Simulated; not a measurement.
# MgF2 (P4_2/mnm): Na_i (void), q = +1

Aim: the structure, spin and electronic states of Na_i (void) in MgF2 (P4_2/mnm) with charge +1. The model is a cell of 72 host atoms with 1 Na put in.

Main program and level: unnamed code; plane-wave PAW DFT, PBEsol; relaxation and single points of a defect supercell at fixed charge in a uniform background.

## (1) The starting structure

The cell holds 73 atoms: 24 Mg, 48 F and 1 Na. Its edges and angles: a = 9.279 Å, b = 9.279 Å, c = 9.191 Å, α = 90.0°, β = 90.0°, γ = 90.0°. It derives from MgF2 (space group P4_2/mnm). Nearest the centre at fractional (0.000, 0.250, 0.250): Na73 at 0.00 Å, F6 at 1.84 Å, F45 at 1.84 Å, F40 at 1.84 Å, F11 at 1.84 Å, Mg26 at 2.44 Å, Mg8 at 2.44 Å, Mg37 at 2.44 Å. The cell carries charge +1.

Coordinates:

```xyz
73
Lattice="9.2787 0.0000 0.0000 0.0000 9.2787 0.0000 0.0000 0.0000 9.1909" Properties=species:S:1:pos:R:3 pbc="T T T"
Mg    2.3197    2.3197    1.5318
Mg    0.0000    0.0000    0.0000
F     3.2315    3.2315    0.0000
F     3.7276    0.9118    1.5318
F     1.4079    1.4079    0.0000
F     0.9118    3.7276    1.5318
Mg    2.3197    2.3197    4.5955
Mg    0.0000    0.0000    3.0636
F     3.2315    3.2315    3.0636
F     3.7276    0.9118    4.5955
F     1.4079    1.4079    3.0636
F     0.9118    3.7276    4.5955
Mg    2.3197    2.3197    7.6591
Mg    0.0000    0.0000    6.1273
F     3.2315    3.2315    6.1273
F     3.7276    0.9118    7.6591
F     1.4079    1.4079    6.1273
F     0.9118    3.7276    7.6591
Mg    2.3197    6.9591    1.5318
Mg    0.0000    4.6394    0.0000
F     3.2315    7.8709    0.0000
F     3.7276    5.5512    1.5318
F     1.4079    6.0472    0.0000
F     0.9118    8.3669    1.5318
Mg    2.3197    6.9591    4.5955
Mg    0.0000    4.6394    3.0636
F     3.2315    7.8709    3.0636
F     3.7276    5.5512    4.5955
F     1.4079    6.0472    3.0636
F     0.9118    8.3669    4.5955
Mg    2.3197    6.9591    7.6591
Mg    0.0000    4.6394    6.1273
F     3.2315    7.8709    6.1273
F     3.7276    5.5512    7.6591
F     1.4079    6.0472    6.1273
F     0.9118    8.3669    7.6591
Mg    6.9591    2.3197    1.5318
Mg    4.6394    0.0000    0.0000
F     7.8709    3.2315    0.0000
F     8.3669    0.9118    1.5318
F     6.0472    1.4079    0.0000
F     5.5512    3.7276    1.5318
Mg    6.9591    2.3197    4.5955
Mg    4.6394    0.0000    3.0636
F     7.8709    3.2315    3.0636
F     8.3669    0.9118    4.5955
F     6.0472    1.4079    3.0636
F     5.5512    3.7276    4.5955
Mg    6.9591    2.3197    7.6591
Mg    4.6394    0.0000    6.1273
F     7.8709    3.2315    6.1273
F     8.3669    0.9118    7.6591
F     6.0472    1.4079    6.1273
F     5.5512    3.7276    7.6591
Mg    6.9591    6.9591    1.5318
Mg    4.6394    4.6394    0.0000
F     7.8709    7.8709    0.0000
F     8.3669    5.5512    1.5318
F     6.0472    6.0472    0.0000
F     5.5512    8.3669    1.5318
Mg    6.9591    6.9591    4.5955
Mg    4.6394    4.6394    3.0636
F     7.8709    7.8709    3.0636
F     8.3669    5.5512    4.5955
F     6.0472    6.0472    3.0636
F     5.5512    8.3669    4.5955
Mg    6.9591    6.9591    7.6591
Mg    4.6394    4.6394    6.1273
F     7.8709    7.8709    6.1273
F     8.3669    5.5512    7.6591
F     6.0472    6.0472    6.1273
F     5.5512    8.3669    7.6591
Na    0.0000    2.3197    2.2977
```

Known beforehand: the electronic dielectric constant, (2.03, 2.03, 2.06), and the static one, (5.73, 5.73, 4.84), from a response run on this crystal (DFPT, PBEsol) at that run's own cell.

The cell's shortest repeat is 9.2 Å.

## (2) Relaxing the atoms, PBEsol

Random displacements of about 0.05 Å break the site symmetry at the start, so that the relaxation can reach a distorted minimum if there is one. Forces are taken at one point at (¼, ¼, ¼). The cell holds 1 electron fewer than the neutral one, with a uniform background that keeps it neutral on the whole.

Input file qp1.relax/input.yaml:

```yaml
crystal:
  lattice:
    - [4.63936861, 0.0, 0.0]
    - [0.0, 4.63936861, 0.0]
    - [0.0, 0.0, 3.06364118]
  atoms:
    - { symbol: Mg, position: [0.5, 0.5, 0.5] }
    - { symbol: Mg, position: [0.0, 0.0, 0.0] }
    - { symbol: F, position: [0.69653738, 0.69653738, 0.0] }
    - { symbol: F, position: [0.80346262, 0.19653738, 0.5] }
    - { symbol: F, position: [0.30346262, 0.30346262, 0.0] }
    - { symbol: F, position: [0.19653738, 0.80346262, 0.5] }
  supercell: [2, 2, 3]
  defects: [{ interstitial: { symbol: Na, position: [0.0, 0.25, 0.25] } }]
total_charge: 1
basis:
  ecutwfc: 420
  xc_grid: 2
hamiltonian:
  xc: pbesol
  pseudopotentials: { kind: paw, paw: { folder: soft_1 }, xc_functional: pbe }
kpoints:
  mp_grid: { grid: [1, 1, 1], shift: [0.25, 0.25, 0.25] }
scf:
  occupations: { method: fixed }
  max_iter: 80
output:
  forces: true
  charged_corrections: { epsilon: [2.03, 2.03, 2.06], static_epsilon: [5.73, 5.73, 4.84] }
relax:
  f_tol: 0.02
  max_steps: 80
  random_displacement: { amplitude: 0.05, seed: 9780 }
checkpoint:
  write: "../qp1.relax.run"
  compress: false
  write_wavefunctions: true
  write_every: 100000
```

Command:

```
dft run input.yaml --threads 4 --pin off --max-ram 7536MiB --backend cpu --events-out ev --progress --plain --runs-dir out
```

Numbers of over 12 decimals in the logs are rounded to 6 here.

Output:

```text
[... repeated set-up lines and file paths are left out, and long positions are rounded to six places ...]
Engine: dft, aarch64-unknown-linux-gnu
Pseudopotentials: kind: paw
Pseudopotential: Mg, paw, valence charge 10, recommended cutoff 420 eV (normal), soft_1/Mg.paw
Pseudopotential: F, paw, valence charge 7, recommended cutoff 420 eV (normal), soft_1/F.paw
Pseudopotential: Na, paw, valence charge 9, recommended cutoff 420 eV (normal), soft_1/Na.paw
Functional definition: PBEsol
  exchange = pbesol_x
  correlation = pbesol_c
Crystal: 73 atoms, lattice volume = 791.292 Å³
Basis set: ecut = 420 eV, 15483 PW (Γ), exchange–correlation on 128×128×128 points (8 copies of the dense FFT grid, shifted against one another)
Bands: 365, of which v1, the nominal top of the filled ones, is band 292 counted from 1 (291 counted from 0)
Symmetry: 1 space group operations
k-points: 1
Non-local potential: Mg, projectors of the file, l = 0: 3, l = 1: 2, l = 2: 1
Non-local potential: F, projectors of the file, l = 0: 2, l = 1: 2, l = 2: 1
Non-local potential: Na, projectors of the file, l = 0: 3, l = 1: 2, l = 2: 1
PAW form: soft (Blöchl's): semilocal exchange-correlation on the pseudo side does not see the compensation charge
PAW frozen core: Mg, regenerated for the run's functional, and the local potential with it (the file was generated under x = pbe(κ = 0.804, μ = 0.219515), c = pbe(β = 0.066725))
PAW frozen core: F, regenerated for the run's functional, and the local potential with it (the file was generated under x = pbe(κ = 0.804, μ = 0.219515), c = pbe(β = 0.066725))
PAW frozen core: Na, regenerated for the run's functional, and the local potential with it (the file was generated under x = pbe(κ = 0.804, μ = 0.219515), c = pbe(β = 0.066725))
PAW one-centre angular grid: Mg, 110 points (default); XC on 64 Gauss nodes
PAW one-centre angular grid: F, 110 points (default); XC on 64 Gauss nodes
PAW one-centre angular grid: Na, 110 points (default); XC on 64 Gauss nodes
Initial density: superposition of atomic densities (chi_scale 0.1, normalization cell, long waves kept (reshape's long-wave potential 0.54 eV rms))
Initial wavefunctions: pseudopotential atomic-orbital guess
Functional: x = pbesol(κ = 0.804, μ = 0.123457), c = pbesol(β = 0.046)
SCF iter   1: F=—  HF=-85939.194232 eV  |F-HF|=—  |Δ(HF+E_count)|=         —  Δρ=1.21e-1  dr2=8.16e1  ethr=3.10e-3  ⟨swp⟩=5.0  Hψ=1085  notcnv=0  defer=70
preconditioner: auto → Resta (q_TF=auto, 2.594 Å⁻¹)  ε∞=3.0  [insulator: Δε(μ)=4.449 eV  Ē_g=18.271 eV  n_scr=250 (ndim 8)  ℏωp=25.9 eV  f_vac=0.004  ε∞_Penn≈3.0]
SCF iter   2: F=—  HF=-85914.096833 eV  |F-HF|=—  |Δ(HF+E_count)|=    2.51e1  Δρ=5.05e-2  dr2=1.80e1  ethr=3.10e-3  ⟨swp⟩=3.0  Hψ=666  notcnv=0  defer=69
SCF iter   3: F=—  HF=-85910.297890 eV  |F-HF|=—  |Δ(HF+E_count)|=    3.80e0  Δρ=1.96e-2  dr2=3.28e0  ethr=3.08e-3  ⟨swp⟩=3.0  Hψ=661  notcnv=0  defer=69
SCF iter   4: F=—  HF=-85909.487209 eV  |F-HF|=—  |Δ(HF+E_count)|=   8.11e-1  Δρ=4.63e-3  dr2=2.00e-1  ethr=5.62e-4  ⟨swp⟩=3.0  Hψ=448  notcnv=0  defer=69
SCF iter   5: F=—  HF=-85909.489256 eV  |F-HF|=—  |Δ(HF+E_count)|=   2.05e-3  Δρ=1.69e-3  dr2=1.61e-2  ethr=3.43e-5  ⟨swp⟩=2.0  Hψ=671  notcnv=0  defer=71
SCF iter   6: F=—  HF=-85909.500576 eV  |F-HF|=—  |Δ(HF+E_count)|=   1.13e-2  Δρ=1.24e-3  dr2=6.58e-3  ethr=2.76e-6  ⟨swp⟩=2.0  Hψ=576  notcnv=0  defer=71
SCF iter   7: F=—  HF=-85909.501833 eV  |F-HF|=—  |Δ(HF+E_count)|=   1.26e-3  Δρ=1.68e-4  dr2=1.39e-4  ethr=1.13e-6  ⟨swp⟩=2.0  Hψ=493  notcnv=0  defer=71
SCF iter   8: F=—  HF=-85909.502017 eV  |F-HF|=—  |Δ(HF+E_count)|=   1.85e-4  Δρ=6.49e-5  dr2=2.29e-5  ethr=2.38e-8  ⟨swp⟩=2.0  Hψ=586  notcnv=0  defer=71
SCF iter   9: F=-85909.502045 eV  HF=-85909.502046 eV  |F-HF|=9.76e-7  |Δ(HF+E_count)|=   2.84e-5  Δρ=2.46e-5  dr2=2.78e-6  ethr=1.71e-9  ⟨swp⟩=4.0  Hψ=1117  notcnv=0
SCF 1 converged in 9 iterations: F = -85909.502045 eV  dr2 = 2.78e-6
  greatest PAW one-centre occupation: 1.003 electrons in one spin orbital (limit 2), on the Na atom at site 72 (counted from 0), in its partial waves of l = 1
relax step   1: F+E_penalty+E_count = -85909.50204488 eV  Δ(F+E_penalty+E_count) = +0.000e0 eV  max|allowed force component| = 3.044e0 eV/Å  Δτ_max = 0.0000 Å  (9 SCF iters, dr2 threshold 1.00e-5 eV, accepted)
[... the SCF cycles and remarks between the steps are left out from here to the last step ...]
relax step   2: F+E_penalty+E_count = -85911.20842781 eV  Δ(F+E_penalty+E_count) = -1.706e0 eV  max|allowed force component| = 2.053e0 eV/Å  Δτ_max = 0.0911 Å  (5 SCF iters, dr2 threshold 1.00e-4 eV, accepted)
relax step   3: F+E_penalty+E_count = -85912.75809132 eV  Δ(F+E_penalty+E_count) = -1.550e0 eV  max|allowed force component| = 3.593e-1 eV/Å  Δτ_max = 0.1766 Å  (6 SCF iters, dr2 threshold 1.00e-4 eV, accepted)
relax step   4: F+E_penalty+E_count = -85912.84199920 eV  Δ(F+E_penalty+E_count) = -8.391e-2 eV  max|allowed force component| = 2.102e-1 eV/Å  Δτ_max = 0.2000 Å  (6 SCF iters, dr2 threshold 8.07e-6 eV, accepted)
relax step   5: F+E_penalty+E_count = -85912.91456326 eV  Δ(F+E_penalty+E_count) = -7.256e-2 eV  max|allowed force component| = 1.782e-1 eV/Å  Δτ_max = 0.2000 Å  (7 SCF iters, dr2 threshold 2.76e-6 eV, accepted)
relax step   6: F+E_penalty+E_count = -85912.96807033 eV  Δ(F+E_penalty+E_count) = -5.351e-2 eV  max|allowed force component| = 6.454e-2 eV/Å  Δτ_max = 0.2000 Å  (6 SCF iters, dr2 threshold 1.09e-5 eV, accepted)
relax step   7: F+E_penalty+E_count = -85912.97495224 eV  Δ(F+E_penalty+E_count) = -6.882e-3 eV  max|allowed force component| = 8.150e-3 eV/Å  Δτ_max = 0.0827 Å  (6 SCF iters, dr2 threshold 5.46e-7 eV, accepted)
iter 1 solved again at ethr=9.00e-11 eV; its pass at ethr=3.10e-3 eV (dr2=5.25e-7 eV) is discarded
SCF iter   1: F=—  HF=-85912.975045 eV  |F-HF|=—  |Δ(HF+E_count)|=         —  Δρ=8.94e-6  dr2=5.24e-7  ethr=9.00e-11  ⟨swp⟩=1.0  Hψ=889  notcnv=0  defer=69
SCF iter   2: F=—  HF=-85912.974952 eV  |F-HF|=—  |Δ(HF+E_count)|=   9.24e-5  Δρ=4.16e-6  dr2=1.78e-7  ethr=8.97e-11  ⟨swp⟩=2.0  Hψ=588  notcnv=0  defer=69
SCF iter   3: F=-85912.974952 eV  HF=-85912.974952 eV  |F-HF|=9.02e-9  |Δ(HF+E_count)|=   9.42e-8  Δρ=2.51e-6  dr2=5.22e-8  ethr=1.71e-11  ⟨swp⟩=4.0  Hψ=1035  notcnv=0
SCF 8 converged in 3 iterations: F = -85912.974952 eV  dr2 = 5.22e-8
relax step   8: F+E_penalty+E_count = -85912.97495237 eV  Δ(F+E_penalty+E_count) = -1.243e-7 eV  max|allowed force component| = 7.655e-3 eV/Å  Δτ_max = 0.0000 Å  (3 SCF iters, accepted)
NSCF: frozen V_eff on 1 k-points
the band table was solved once a step of the walk had ended and its energy, with any forces and stress, was formed, with the checks that follow a solve (1478 applications of the Hamiltonian). They found nothing against the state; [...]
SCF converged after 3 iterations
Free energy (F): -85912.974952 eV
Harris-Foulkes:  -85912.974952 eV  (|F-HF|=9.02e-9)
Internal energy: -85912.974952 eV  (E = F + TS)
E sigma→0 (E₀):  -85912.974952 eV
Fermi energy:    2.318697 eV
--- Per-component energies (eV) ---
  E_band       = -9980.555900
  E_kinetic    = 11360.099631
  E_local      = -67190.343018  (includes V_loc(G=0)·N_el)
  E_nonlocal   = 9166.273860
  E_hartree    = 23448.773261
  E_xc         = -4340.048360
  E_vxc        = -5606.010485  (∫ρ·V_xc dr)
  E_paw        = -16757.346696  (= ΣΔE_a)
  E_vpaw       = -4608.159491  (= ΣTr[D̂ρ^β])
  E_aug_tail   = 0.029513  (compensation charges beyond the density's cutoff)
  E_ewald      = -41603.917780
  E_core_change = 3.504637  (= ΣΔE_core)
  E_smearing   = -0.000000  (= −TS)
  E_closure    = 0.000000  (closes the sum)
  E_deformation_potential = 13.121727  (in the stress; not in F)
  Σ components = -85912.974952   (vs F -85912.974952, Δ=0.00e0)
--- Forces (eV/Å), atoms counted from 1 ---
  atom   1  Mg    -0.00175907    -0.00028870     0.00071380
  atom   2  Mg    -0.00058553    -0.00081177    -0.00027464
  [... 3 atoms left out ...]
  atom   6  F     -0.00276989    -0.00271971     0.00099075
  [... 1 atom left out ...]
  atom   8  Mg    -0.00019286    -0.00056473    -0.00077602
  [... 2 atoms left out ...]
  atom  11  F     -0.00100256    -0.00064667    -0.00045624
  atom  12  F      0.00208332     0.00248020     0.00150649
  [... 13 atoms left out ...]
  atom  26  Mg    -0.00016907     0.00025152    -0.00053012
  [... 10 atoms left out ...]
  atom  37  Mg     0.00192173     0.00041328     0.00062516
  [... 2 atoms left out ...]
  atom  40  F      0.00302857     0.00279088     0.00107560
  [... 4 atoms left out ...]
  atom  45  F      0.00103204     0.00046326    -0.00041943
  [... 27 atoms left out ...]
  atom  73  Na    -0.00002248     0.00007846     0.00765729
  max |Σ_I F_I| component: 1.67e-4 eV/Å
--- Charged-cell corrections in eV (Makov–Payne, q = +1.000 e, ε = [5.730, 5.730, 4.840]) ---
  F (periodic)     = -85912.974952  (uncorrected; the corrections below are reported, never added to it)
  E_corr1          = +0.406973  (monopole, q²α_M/2ε̄L, of the cell on which ε is isotropic)
  F Makov-Payne    = -85912.567980  (F + E_corr1; no measured alignment; for a localised charge, not one spread in a band: unchecked)
  no potential alignment in this run, which stands beside a crystal: run the host's input off dft write-host-input, and read the two finished runs by dft place-levels (neither reads a slab, a wire or a sheet, whose cell leaves a vacuum)
--- Band table (eV) ---
  k-point 0: bands = ["-68.4890", "-68.4889", "-68.2425", "-68.2423", [... 357 left out ...] "17.9790", "18.0317", "18.0742", "18.1016"]
--- Relaxed structure (8 steps of the walk, 8 accepted, 0 SCFs on fresh bases) ---
  F+E_penalty+E_count = -85912.97495237 eV   max|allowed force component| = 7.655e-3 eV/Å
  atoms:
    - { symbol: Mg, position: [0.264368, 0.249453, 0.161059] }
    - { symbol: Mg, position: [-0.000912, 0.001150, -0.002551] }
    [... 3 atoms left out ...]
    - { symbol: F, position: [0.093634, 0.399043, 0.176175] }
    [... 1 atom left out ...]
    - { symbol: Mg, position: [0.008569, -0.030844, 0.331565] }
    [... 2 atoms left out ...]
    - { symbol: F, position: [0.178181, 0.126719, 0.331373] }
    - { symbol: F, position: [0.092903, 0.398339, 0.486343] }
    [... 13 atoms left out ...]
    - { symbol: Mg, position: [-0.008472, 0.529815, 0.331566] }
    [... 10 atoms left out ...]
    - { symbol: Mg, position: [0.735719, 0.249513, 0.161058] }
    [... 2 atoms left out ...]
    - { symbol: F, position: [0.906451, 0.099917, 0.176174] }
    [... 4 atoms left out ...]
    - { symbol: F, position: [0.821908, 0.372253, 0.331373] }
    [... 27 atoms left out ...]
    - { symbol: Na, position: [4.224107631481564e-5, 0.249483, 0.330137] }
```

The job ended after 1.8 min (4 threads of Arm Neoverse V1, shared host; peak memory 1.8 GiB; 6.7 min of CPU time).

The steps of the relaxation:

```csv
step,energy less that of the first step (eV),largest force component (eV/Å)
1,0.0000,3.0441
2,-1.7064,2.0530
3,-3.2560,0.3593
4,-3.3400,0.2102
5,-3.4125,0.1782
6,-3.4660,0.0645
7,-3.4729,0.0081
8,-3.4729,0.0077
```

The atoms that moved most (Å, from the sites as typed, ahead of the random displacement, the mean shift of all atoms taken out):

```
atom      dx      dy      dz  length
Na73   0.000   0.000   0.743   0.743
 F45  -0.245   0.227  -0.011   0.334
 F11   0.245  -0.227  -0.011   0.334
Mg26  -0.079   0.281  -0.010   0.292
 Mg8   0.079  -0.281  -0.010   0.292
Mg37  -0.133   0.000  -0.045   0.140
 Mg1   0.133   0.000  -0.045   0.140
 F12  -0.050  -0.027  -0.119   0.132
```

The largest force component ends at 0.0077 eV/Å, within the tolerance of 0.02 eV/Å. The energy fell by 3.47 eV, counted from the randomly displaced start.

Neighbours of Na73 at the end:

```csv
atom,distance (Å)
F11,2.007
F45,2.007
F6,2.164
F40,2.164
F46,2.171
F12,2.171
Mg8,2.602
Mg26,2.602
```

(Part 1 of 2 ends here.)

[Logs are printed without paths, hosts, clocks, repeated set-up lines and the standing remarks that a program may print on its own settings, such as how far it seeks lower states.]

[Hosts, paths, dates, database ids (printed as entryN), source tags and the programs' standing remarks are cut or masked in the printed files.]

[A defect's name tells the site on which it was built; relaxed atoms can leave that site.]

[For some hosts the program warned that the k-mesh of the response run may be too coarse for force constants and the static dielectric constant; such warnings are not shown here.]
